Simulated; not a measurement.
# Optical spectrum of KBr, level by level, part 2 of 2

Settings are changed, step by step, from a base run on KBr.

DFT, PBE, plane-wave PAW, default files, scalar-relativistic, independent-particle optical response without local fields.

So far. Step 3 (Spin-orbit coupling): ε∞ hardly moves (2.823 to 2.826), the least direct gap goes from 4.44 to 4.27 eV, the onset goes from 4.44 to 4.27 eV and the main peak, at 9.24 eV before, now lies at 7.08 eV (another peak of like height takes the lead), at 2.9 times the base run's time.

### 6. Line width, 0.3 eV (continued)

The Im ε has structure finer than the step of the table below, so its rows give means over 1 eV, whole bins alone (the curve runs from 0 to 29.3 eV). Peaks (eV: height): base run 7.1: 4.82, 9.2: 4.86, 14.9: 2.03, 20.8: 2.22, 22.2: 1.80; line width, 0.3 eV 7.1: 4.64, 9.3: 4.53, 14.8: 1.86, 20.8: 2.10.

The runs together. Im ε against photon energy; means over each step:

```
photon energy (eV)  base run  line width, 0.3 eV
                 3         0                   0
                 4    0.0243              0.0358
                 5     0.579               0.573
                 6      1.48                1.53
                 7      4.21                4.12
                 8      2.56                2.62
                 9      3.67                3.62
                10      3.10                3.11
                11      1.08                1.12
                12     0.902               0.887
                13     0.594               0.595
                14     0.825               0.829
                15      1.56                1.55
                16     0.609               0.613
                17     0.373               0.389
                18     0.954               0.939
                19     0.787               0.796
                20      1.18                1.20
                21      1.79                1.76
                22      1.38                1.36
                23     0.830               0.847
                24     0.352               0.361
                25     0.347               0.344
                26     0.267               0.271
                27     0.115               0.116
                28     0.113               0.117
```

ε∞ stays at 2.82, the least direct gap stays at 4.44 eV, the onset stays at 4.44 eV and the main peak, at 9.24 eV before, now lies at 7.09 eV (another peak of like height takes the lead), in 62 % of the base run's time.

### 7. Line shape, Methfessel-Paxton

Only the lines' width or shape changes, not the transitions.

Input file input.yaml:

```yaml
crystal:
  lattice:
    - [0.0, 3.3, 3.3]
    - [3.3, 0.0, 3.3]
    - [3.3, 3.3, 0.0]
  atoms:
    - { symbol: Br, position: [0.5, 0.5, 0.5] }
    - { symbol: K, position: [0.0, 0.0, 0.0] }
kpoints:
  mp_grid: { grid: [6, 6, 6] }
scf:
  occupations: { method: fixed }
hamiltonian:
  xc: pbe
  pseudopotentials: { kind: paw }
output:
  optics:
    e_range: [0, 40]
    de: 0.05
    sigma: 0.1
    scheme: methfessel_paxton
    nscf_kmesh: { grid: [8, 8, 8] }
    bands: auto
```

On the command line:

```sh
> dft run input.yaml --threads 2 --pin off --max-ram 5120MiB --backend cpu --events-out ev --progress --plain --runs-dir out
```

The job ended after 9.2 s (2 threads of Intel Xeon Platinum 8375C at 2.90GHz (Ice Lake), shared host; peak memory 0.68 GiB; 18 s of CPU time).

Read-outs, printed or worked out from the files:

- electronic dielectric constant ε∞, mean over x, y and z (by symmetry where fewer were run): 2.822
- absorption onset, first axis (α over 10⁴ cm⁻¹, or the direct gap if that lies higher): 4.438 eV
- main peak of Im epsilon, first axis: 9.260 eV
- centre of weight of the strongest loss peak in the window: 24.22 eV
- bands summed: 44
- spectra valid up to: 32.15 eV
- program's estimate of the k-sum error in Im epsilon: 0.07 %
- electrons in the f-sum: 13.41

The runs together. The Im ε by photon energy; read off at these points:

```
photon energy (eV)  base run  line shape, Methfessel-Paxton
               4.0    1.5e-4                              0
               5.0     0.606                          0.610
               6.0      1.19                           1.10
               7.0      4.80                           5.15
               8.0      2.49                           2.56
               9.0      4.05                           3.94
               9.2      4.86                           5.23
               9.3      4.81                           5.31
              10.0      3.24                           3.30
              11.0      1.00                           1.08
              12.0     0.914                          0.922
              13.0     0.579                          0.585
              14.0     0.472                          0.124
              15.0      1.92                           2.23
              16.0     0.659                          0.661
              17.0     0.294                          0.273
              18.0      1.01                           1.03
              19.0     0.812                          0.856
              20.0      1.17                           1.17
              20.8      2.22                           2.32
              21.0      1.95                           1.93
              22.0      1.55                           1.61
              22.2      1.80                           1.83
              23.0     0.828                          0.865
              24.0     0.308                          0.301
              25.0     0.301                          0.236
              26.0     0.205                          0.191
              27.0     0.114                          0.116
              28.0    0.0966                         0.0927
              29.0     0.229                          0.222
```

ε∞ stays at 2.82, the least direct gap stays at 4.44 eV, the onset stays at 4.44 eV and the main peak goes from 9.24 to 9.26 eV, at about the same cost.

### 8. Runs side by side

Missteps, static runs and runs along another axis are left out of this table.

Times are for 2 threads of Intel Xeon Platinum 8375C at 2.90GHz (Ice Lake), shared host. Results by setting:

```
no.                            run  main peak of Im epsilon, first axis (eV)  electronic dielectric constant ε∞, mean over x, y and z (by symmetry where fewer were run)  absorption onset, first axis (α over 10⁴ cm⁻¹, or the direct gap if that lies higher) (eV)   time  memory (GiB)
  1                       spectrum                                     9.237                                                                                       2.823                                                                                       4.435   11 s          0.58
  2            spin-orbit coupling                                     7.082                                                                                       2.826                                                                                       4.275   32 s           1.0
  3                 functional LDA                                     6.740                                                                                       2.954                                                                                       4.031    9 s           0.6
  4             line width, 0.3 eV                                     7.088                                                                                       2.824                                                                                       4.435  6.9 s          0.56
  5  line shape, Methfessel-Paxton                                     9.260                                                                                       2.822                                                                                       4.438  9.2 s          0.68
```

### 9. Summary of results

```
electronic dielectric constant ε∞, mean over x, y and z (by symmetry where fewer were run) (independent particles) : 2.82
absorption onset, first axis (α over 10⁴ cm⁻¹, or the direct gap if that lies higher)                              : 4.44 eV
main peak of Im epsilon, first axis                                                                                : 9.24 eV
centre of weight of the strongest loss peak in the window, first axis                                              : 24.2 eV
```

In words: ε∞, missteps apart, moves most in “functional LDA” (+5 %). It changes by under 1 % in “spin-orbit coupling”, “line width, 0.3 eV” and “line shape, Methfessel-Paxton”. Lines 0.2 eV wide carry a tail of absorption under the direct gap, past the threshold already at 4.38 eV. Excitons and phonon-assisted transitions are missing, and so are local fields; PBE gaps are as a rule too small, which pulls the onset down and ε∞ up. In the base run ε includes the program's bounded estimate of what the bands above those summed add.

[Logs are printed without paths, hosts, clocks, repeated set-up lines and the standing remarks that a program may print on its own settings, such as how far it seeks lower states.]

[Hosts, paths, dates, database ids (printed as entryN), source tags and the programs' standing remarks are cut or masked in the printed files.]
